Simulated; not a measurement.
# SmAg (Pm-3m): phonon inputs changed, part 2 of 2

Which inputs matter for the phonons of SmAg (Pm-3m), and which break the run?

DFT PBEsol, scalar-relativistic, plane waves, PAW.

So far, highest frequency on the path or at a solved wavevector (cm⁻¹): step 3 (phonons on a q mesh) 113.

In doubt: a part-filled 4f shell, where there is one, can sit in one of many states, so energies may not be the lowest and differences between runs may mislead; derivatives with an open 4f shell can jump between states, which bears on forces and vibrations.

## Step 4: Test: one atom moved

The change under test: one atom moved. Away from rest the second derivatives are not those of a minimum. Against the base run the input also has no q mesh and a cap on SCF iterations.

Input file input.yaml:

```yaml
crystal:
  lattice:
    - [3.6950183369, 0.0, 0.0]
    - [0.0, 3.6950183369, 0.0]
    - [0.0, 0.0, 3.6950183369]
  atoms:
    - { symbol: Sm, position: [0.5216507721, 0.5, 0.5], spin: 6.32 }
    - { symbol: Ag, position: [0.0, 0.0, 0.0] }
kpoints:
  mp_grid: { grid: [12, 12, 12] }
hamiltonian:
  xc: pbesol
scf:
  occupations: { method: gaussian, width: 0.15 }
  max_iter: 80
output:
  eigenvalues: true
  populations: true
magnetization:
  spin_polarized: true
phonons:
  method: dfpt
```

On the command line:

```sh
> dft run input.yaml --threads 8 --pin off --max-ram 14336MiB --backend cpu --events-out ev --progress --plain --runs-dir out
```

Numbers of over 12 decimals in the logs are rounded to 6 here.

Output:

```text
[...]
zone centre: on kpoints.mp_grid the ground state, and the responses unless they are solved on pairs of k-points, stand on 343 of the mesh's 1728 k-points, reduced under 4 symmetry operations, with k and −k counted as one. Each operation leaves every solved displacement unchanged or reverses it
[...]
Crystal: 2 atoms, lattice volume = 50.449 Å³
Basis set: ecut = 420 eV, 1021 PW (Γ), exchange–correlation on 50×50×50 points (8 copies of the dense FFT grid, shifted against one another)
Bands: 25, of which v1, the nominal top of the filled ones, is band 18 counted from 1 (17 counted from 0)
Symmetry: 8 space group operations
[...]
k-points: 196 of 1728 (time reversal used)
[...]
Starting moments: Σ|m| = 6.32 μB on 1 of 2 sites
[...]
SCF 1 converged in 12 iterations: F = -15667.528372 eV  dr2 = 3.09e-8
[...]
k-points: 343 of 1728 (irreducible under 4 space group operations, time reversal used)
[...]
SCF iter   7: F=-15667.528372 eV  HF=-15667.528372 eV  |F-HF|=3.64e-12  |Δ(HF+E_count)|=  5.46e-12  Δρ=4.99e-8 (↑4.99e-8 ↓1.27e-8)  dr2=1.80e-12  dr2_m=2.66e-13  M=6.154 μB ∫|m|=6.159 μB  ethr=1.00e-12  ⟨swp⟩=4.2  Hψ=70646  notcnv=0
SCF 2 converged in 7 iterations: F = -15667.528372 eV  dr2 = 1.80e-12
[...]
SCF converged after 7 iterations
Magnetization: 6.1539 μB (20.5769 up, 14.4231 down)
Absolute magnetization: 6.1628 μB (∫|ρ↑−ρ↓|, with the PAW one-centre terms)
[...]
Per-site moments (μB) at R_I (Å): [(5.732308, 1.301218), (0.072211, 1.301218)]
Free energy (F): -15667.528372 eV
[...]
Internal energy: -15667.426074 eV  (E = F + TS)
E sigma→0 (E₀):  -15667.477223 eV
Entropy (-TS):   -0.102297 eV (-51.149 meV/atom)
Fermi energy:    13.726274 eV
[...]
--- Band table (eV; the first three rows and the last of 686) ---
  k-point 0 ↑: bands = [... 14 lower, 13.4255, 13.4434, 13.4442, 13.4442, 13.6127, 13.6128, 13.6128, 14.3804, ... 3 higher]
  k-point 1 ↑: bands = [... 14 lower, 13.4282, 13.4284, 13.4497, 13.4504, 13.6131, 13.6182, 13.6183, 14.3662, ... 3 higher]
  k-point 2 ↑: bands = [... 14 lower, 13.3899, 13.4357, 13.4680, 13.4687, 13.6142, 13.6332, 13.6334, 14.3155, ... 3 higher]
  k-point 342 ↓: bands = [... 14 lower, 12.8468, 12.8468, 14.9186, 17.3368, 17.3368, 17.3372, 17.3738, 17.3741, ... 3 higher]
[...]
ASR residual: 1.130e-4 → 0.000e0 eV/Å²; symmetrization residual: 8.556e-6 eV/Å²
  ASR residual per site (eV/Å²): 4.09e-5 1.13e-4
  Γ frequencies (cm⁻¹): 0.00 0.00 0.00 106.84 107.39 107.39
[...]
--- Löwdin populations: 2 sites ---
  site symbol       q [e]    m [muB]
     0     Sm     16.3706     6.1225
     1     Ag     18.5447     0.0021
  spilling = 0.002420 (of n_electrons = 35.000000)
```

Run time: 31 s. Hardware: 8 threads of AMD EPYC 9R45, shared host; peak memory 2.2 GiB; 3.4 min of CPU time.

The run finished. A setting was moved off its sound value on purpose, so it serves as a test and not as the result.

The fault put into the input: an atom off its rest position.

## Step 5: Test: listed wavevectors

The change under test: listed wavevectors. Wavevectors can be solved one by one, with no interpolation.

input.yaml, the sections that differ from step 4:

```yaml
crystal:
  lattice:
    - [3.6950183369, 0.0, 0.0]
    - [0.0, 3.6950183369, 0.0]
    - [0.0, 0.0, 3.6950183369]
  atoms:
    - { symbol: Sm, position: [0.5, 0.5, 0.5], spin: 6.32 }
    - { symbol: Ag, position: [0.0, 0.0, 0.0] }
scf:
  occupations: { method: gaussian, width: 0.15 }
phonons:
  method: dfpt
  qpoints: [[0.5, 0, 0], [0.5, 0.5, 0], [0.25, 0, 0]]
# kpoints, hamiltonian, output, magnetization: as in step 4
```

Output:

```text
[...]
Crystal: 2 atoms, lattice volume = 50.449 Å³
Basis set: ecut = 420 eV, 1021 PW (Γ), exchange–correlation on 50×50×50 points (8 copies of the dense FFT grid, shifted against one another)
Bands: 25, of which v1, the nominal top of the filled ones, is band 18 counted from 1 (17 counted from 0)
Symmetry: 48 space group operations
[...]
k-points: 84 of 1728
[...]
Starting moments: Σ|m| = 6.32 μB on 1 of 2 sites
[...]
SCF 1 converged in 12 iterations: F = -15667.536797 eV  dr2 = 1.95e-8
[...]
SCF iter   8: F=-15667.536797 eV  HF=-15667.536797 eV  |F-HF|=3.64e-12  |Δ(HF+E_count)|=    0.00e0  Δρ=9.07e-8 (↑9.07e-8 ↓9.98e-9)  dr2=4.49e-12  dr2_m=9.56e-13  M=6.153 μB ∫|m|=6.158 μB  ethr=1.00e-12  ⟨swp⟩=3.9  Hψ=15409  notcnv=0
SCF 2 converged in 8 iterations: F = -15667.536797 eV  dr2 = 4.49e-12
[...]
SCF converged after 8 iterations
Magnetization: 6.1531 μB (20.5766 up, 14.4234 down)
Absolute magnetization: 6.1620 μB (∫|ρ↑−ρ↓|, with the PAW one-centre terms)
[...]
Per-site moments (μB) at R_I (Å): [(5.743417, 1.319992), (0.077304, 1.319992)]
Free energy (F): -15667.536797 eV
[...]
Internal energy: -15667.434503 eV  (E = F + TS)
E sigma→0 (E₀):  -15667.485650 eV
Entropy (-TS):   -0.102294 eV (-51.147 meV/atom)
Fermi energy:    13.726580 eV
[...]
--- Band table (eV; the first three rows and the last of 168) ---
  k-point 0 ↑: bands = [... 14 lower, 13.4247, 13.4443, 13.4443, 13.4443, 13.6125, 13.6125, 13.6125, 14.3996, ... 3 higher]
  k-point 1 ↑: bands = [... 14 lower, 13.4276, 13.4286, 13.4505, 13.4505, 13.6128, 13.6180, 13.6180, 14.3805, ... 3 higher]
  k-point 2 ↑: bands = [... 14 lower, 13.3901, 13.4357, 13.4687, 13.4687, 13.6139, 13.6331, 13.6331, 14.3266, ... 3 higher]
  k-point 83 ↓: bands = [... 14 lower, 12.8426, 12.8426, 14.9141, 17.3375, 17.3375, 17.3375, 17.3749, 17.3749, ... 3 higher]
[...]
ASR residual: 1.263e-4 → 0.000e0 eV/Å²; symmetrization residual: 1.973e-5 eV/Å²
  ASR residual per site (eV/Å²): 7.56e-5 1.26e-4
  Γ frequencies (cm⁻¹): 0.00 0.00 0.00 106.75 106.75 106.75
[...]
--- Phonons (arbitrary-q DFPT): 3 explicit q-points ---
  q = [0.5, 0, 0] (4 solved perturbations in 1078 linear systems a pass and spin channel, the states on 343 of 1728 k-point pairs; hermiticity 3.54e-13, symmetrization 2.47e-13): 63.41 63.41 70.44 82.19 82.19 98.85
[...]
--- Löwdin populations: 2 sites ---
  site symbol       q [e]    m [muB]
     0     Sm     16.3698     6.1217
     1     Ag     18.5454     0.0021
  spilling = 0.002422 (of n_electrons = 35.000000)
```

The job ended after 64 s (8 threads; peak memory 3.5 GiB).

Frequencies (cm⁻¹) solved at each listed wavevector; negative means imaginary. Points related by symmetry give equal rows. Frequencies by wavevector, by row:

| q in reciprocal lattice units | mode 1 | mode 2 | mode 3 | mode 4 | mode 5 | mode 6 |
| --- | --- | --- | --- | --- | --- | --- |
| 0.5 0 0 | 63.4 | 63.4 | 70.4 | 82.2 | 82.2 | 98.8 |
| 0.5 0.5 0 | 19.9 | 19.9 | 65.9 | 83.1 | 113.2 | 113.2 |
| 0.25 0 0 | 38.9 | 38.9 | 53.9 | 98.7 | 98.7 | 100.8 |

Patterns of degenerate modes are one choice out of their space. The modes at Γ (shares of kinetic energy by element, %):

| mode | frequency (cm⁻¹) | symmetry | Sm % | Ag % |
| --- | --- | --- | --- | --- |
| 1 | 0.0 | acoustic | 58 | 42 |
| 2 | 0.0 | acoustic | 58 | 42 |
| 3 | 0.0 | acoustic | 58 | 42 |
| 4 | 106.8 | T1u | 42 | 58 |
| 5 | 106.8 | T1u | 42 | 58 |
| 6 | 106.8 | T1u | 42 | 58 |

Solved one by one, the lowest modes are 63.4 cm⁻¹ at q = (0.5, 0, 0), 19.9 cm⁻¹ at q = (0.5, 0.5, 0) and 38.9 cm⁻¹ at q = (0.25, 0, 0).

## Step 6: Test: a typed displacement of 0.03 Å

The change under test: a typed displacement of 0.03 Å. A short step drowns in force noise and a long one picks up anharmonic terms. Against the base run the input also has finite displacements, to which this key belongs, in place of linear response, in a 2×2×2 supercell.

input.yaml, the sections that differ from step 5:

```yaml
output:
  eigenvalues: true
phonons:
  method: fd
  supercell: [2, 2, 2]
  temperatures: { t_max: 1000, t_step: 50 }
  qpath:
    path:
      - [[0.0, 0.0, 0.0], [0.0, 0.5, 0.0], [0.5, 0.5, 0.0], [0.0, 0.0, 0.0], [0.5, 0.5, 0.5], [0.0, 0.5, 0.0]]
      - [[0.5, 0.5, 0.5], [0.5, 0.5, 0.0]]
    npoints: 10
  amplitude: 0.03
# crystal, kpoints, hamiltonian, scf, magnetization: as in step 5
```

Output:

```text
[...]
Crystal: 2 atoms, lattice volume = 50.449 Å³
Basis set: ecut = 420 eV, 1021 PW (Γ), exchange–correlation on 50×50×50 points (8 copies of the dense FFT grid, shifted against one another)
Bands: 25, of which v1, the nominal top of the filled ones, is band 18 counted from 1 (17 counted from 0)
Symmetry: 48 space group operations
[...]
k-points: 84 of 1728
[...]
Starting moments: Σ|m| = 6.32 μB on 1 of 2 sites
[...]
SCF 1 converged in 12 iterations: F = -15667.536797 eV  dr2 = 1.95e-8
[...]
Crystal: 16 atoms, lattice volume = 403.589 Å³
Basis set: ecut = 420 eV, 7881 PW (Γ), exchange–correlation on 100×100×100 points (8 copies of the dense FFT grid, shifted against one another)
Bands: 200, of which v1, the nominal top of the filled ones, is band 140 counted from 1 (139 counted from 0)
Symmetry: 384 space group operations
k-points: 20 of 216
[...]
SCF iter   1: F=—  HF=-125340.294375 eV  |F-HF|=—  |Δ(HF+E_count)|=         —  Δρ=1.73e-7 (↑1.73e-7 ↓2.44e-8)  dr2=1.40e-10  dr2_m=2.77e-11  M=49.225 μB ∫|m|=49.268 μB  β_m=0.30  ethr=3.57e-12  ⟨swp⟩=3.0  Hψ=20079  notcnv=0
[...]
SCF iter   2: F=-125340.294375 eV  HF=-125340.294375 eV  |F-HF|=6.40e-10  |Δ(HF+E_count)|=  1.46e-11  Δρ=4.02e-7 (↑4.02e-7 ↓3.13e-8)  dr2=5.78e-10  dr2_m=1.56e-10  M=49.225 μB ∫|m|=49.268 μB  ethr=1.00e-12  ⟨swp⟩=3.0  Hψ=14222  notcnv=0
SCF 2 converged in 2 iterations: F = -125340.294375 eV  dr2 = 5.78e-10
[...]
SCF iter   2: F=-15667.536797 eV  HF=-15667.536797 eV  |F-HF|=2.84e-10  |Δ(HF+E_count)|=   1.90e-7  Δρ=7.57e-7 (↑7.57e-7 ↓6.30e-8)  dr2=2.47e-10  dr2_m=7.28e-11  M=6.153 μB ∫|m|=6.158 μB  ethr=1.00e-12  ⟨swp⟩=5.4  Hψ=14494  notcnv=0
SCF 3 converged in 2 iterations: F = -15667.536797 eV  dr2 = 2.47e-10
[...]
Symmetry: 6 space group operations
k-points: 32 of 216 (time reversal used)
[...]
SCF iter  36: F=-125340.293369 eV  HF=-125340.293369 eV  |F-HF|=1.46e-11  |Δ(HF+E_count)|=  1.46e-11  Δρ=8.36e-8 (↑8.36e-8 ↓2.44e-8)  dr2=4.15e-11  dr2_m=5.94e-12  M=49.225 μB ∫|m|=49.268 μB  ethr=1.00e-12  ⟨swp⟩=2.0  Hψ=28301  notcnv=0
SCF 4 converged in 36 iterations: F = -125340.293369 eV  dr2 = 4.15e-11
[...]
SCF iter  34: F=-125340.292678 eV  HF=-125340.292678 eV  |F-HF|=2.91e-11  |Δ(HF+E_count)|=  2.91e-11  Δρ=4.86e-8 (↑4.86e-8 ↓3.68e-8)  dr2=2.53e-11  dr2_m=1.33e-12  M=49.225 μB ∫|m|=49.268 μB  ethr=1.00e-12  ⟨swp⟩=2.0  Hψ=31428  notcnv=0
SCF 5 converged in 34 iterations: F = -125340.292678 eV  dr2 = 2.53e-11
SCF converged after 2 iterations
Magnetization: 49.2251 μB (164.6125 up, 115.3875 down)
Absolute magnetization: 49.2956 μB (∫|ρ↑−ρ↓|, with the PAW one-centre terms)
[...]
Per-site moments (μB) at R_I (Å): [(5.743414, 1.319992), (0.077304, 1.319992), (5.743414, 1.319992), (0.077304, 1.319992), (5.743414, 1.319992), (0.077304, 1.319992), (5.743414, 1.319992), (0.077304, 1.319992), (5.743414, 1.319992), (0.077304, 1.319992), (5.743414, 1.319992), (0.077304, 1.319992), (5.743414, 1.319992), (0.077304, 1.319992), (5.743414, 1.319992), (0.077304, 1.319992)]
Free energy (F): -125340.294375 eV
[...]
Internal energy: -125339.476023 eV  (E = F + TS)
E sigma→0 (E₀):  -125339.885199 eV
Entropy (-TS):   -0.818351 eV (-51.147 meV/atom)
Fermi energy:    13.726583 eV
[...]
--- Band table (eV; the first three rows and the last of 40) ---
  k-point 0 ↑: bands = [... 14 lower, -42.1046, -42.1046, -42.1046, -42.1043, -42.1043, -42.1043, -42.1014, -42.1014, ... 178 higher]
  k-point 1 ↑: bands = [... 14 lower, -42.1046, -42.1043, -42.1043, -42.1043, -42.1043, -42.1041, -42.1016, -42.1013, ... 178 higher]
  k-point 2 ↑: bands = [... 14 lower, -42.1044, -42.1044, -42.1040, -42.1037, -42.1037, -42.1034, -42.1022, -42.1020, ... 178 higher]
  k-point 19 ↓: bands = [... 14 lower, -42.0950, -42.0950, -42.0950, -42.0950, -42.0950, -42.0950, -42.0950, -42.0950, ... 178 higher]
--- Phonons: 2 displaced members + reference (amplitude 0.03 Å, Σ member SCF iterations 70) ---
  symmetry images taken by strict's conditions (phonons.symmetry_images: auto; settled by no image being taken that strict refuses)
  ASR residual: 4.893e-5 → 0.000e0 eV/Å²; symmetrization residual: 2.284e-5 eV/Å²
  largest component of a force at the reference: 3.0e-27 eV/Å
  ASR residual per site (eV/Å²): 3.98e-5 4.89e-5
  Γ frequencies (cm⁻¹): 0.00 0.00 0.00 106.81 106.81 106.81
[...]
```

Wall time 2.3 min (8 threads); peak memory 6.1 GiB.

Numbers from this step:

```yaml
magnetization: 49.23 μB
absolute_magnetization: 49.30 μB
atoms_in_the_supercell: 16
sum_rule_residual_before_enforcement: 4.89e-5 eV/Å²
mean_frequency: 74.3 cm⁻¹
debye_temperature_second_moment: 147 K
logarithmic_mean_frequency: 68.4 cm⁻¹
zero_point_energy_per_atom: 13.81 meV
vibrational_entropy_at_300_k: 52.89 J/(mol atoms K)
```

Patterns of degenerate modes are one choice out of their space. The modes at Γ (shares of kinetic energy by element, %):

| mode | frequency (cm⁻¹) | symmetry | Sm % | Ag % |
| --- | --- | --- | --- | --- |
| 1 | 0.0 | acoustic | 58 | 42 |
| 2 | 0.0 | acoustic | 58 | 42 |
| 3 | 0.0 | acoustic | 58 | 42 |
| 4 | 106.8 | T1u | 42 | 58 |
| 5 | 106.8 | T1u | 42 | 58 |
| 6 | 106.8 | T1u | 42 | 58 |

With finite displacements and a typed displacement of 0.03 Å in place of linear response, the modes at Γ move by up to 0.1 cm⁻¹.

## Step 7: Outcome

```yaml
highest_optical_mode_at_the_zone_centre_no_lo_to_term_base: 107 cm⁻¹
lowest_optical_zone_centre_mode_base: 107 cm⁻¹
highest_optical_mode_at_the_zone_centre_no_lo_to_term_listed_wavevectors: 107 cm⁻¹
lowest_optical_zone_centre_mode_listed_wavevectors: 107 cm⁻¹
highest_optical_mode_at_the_zone_centre_no_lo_to_term_a_typed_displacement_of_0p03_a: 107 cm⁻¹
lowest_optical_zone_centre_mode_a_typed_displacement_of_0p03_a: 107 cm⁻¹
```

With one atom moved the modes at Γ move by up to 0.6 cm⁻¹, so here the doubtful setting does no harm at these points. Solved one by one, the lowest modes are 63.4 cm⁻¹ at q = (0.5, 0, 0), 19.9 cm⁻¹ at q = (0.5, 0.5, 0) and 38.9 cm⁻¹ at q = (0.25, 0, 0). With finite displacements and a typed displacement of 0.03 Å in place of linear response, the modes at Γ move by up to 0.1 cm⁻¹. The ferromagnetic order comes from parallel starting moments and need not be the ground state. The magnetic start carried on was not the lowest tried: another (antiferromagnetic, q = (0, 0, 0.5)) ended 0.9 meV/atom lower in single points. With no gap, or one that is small against the smearing, the frequencies hang on the k mesh and the smearing, most of all near Kohn anomalies. The 4f shell is treated without a U, so valence and screening may be off. Spin-orbit coupling is left out, which can matter for the heavy elements here. These are harmonic frequencies at zero temperature: anharmonic shifts, linewidths and thermal expansion are left out.

[Logs are printed without paths, hosts, clocks, repeated set-up lines and the standing remarks that a program may print on its own settings, such as how far it seeks lower states.]

[Hosts, paths, dates, database ids (printed as entryN), source tags and the programs' standing remarks are cut or masked in the printed files.]
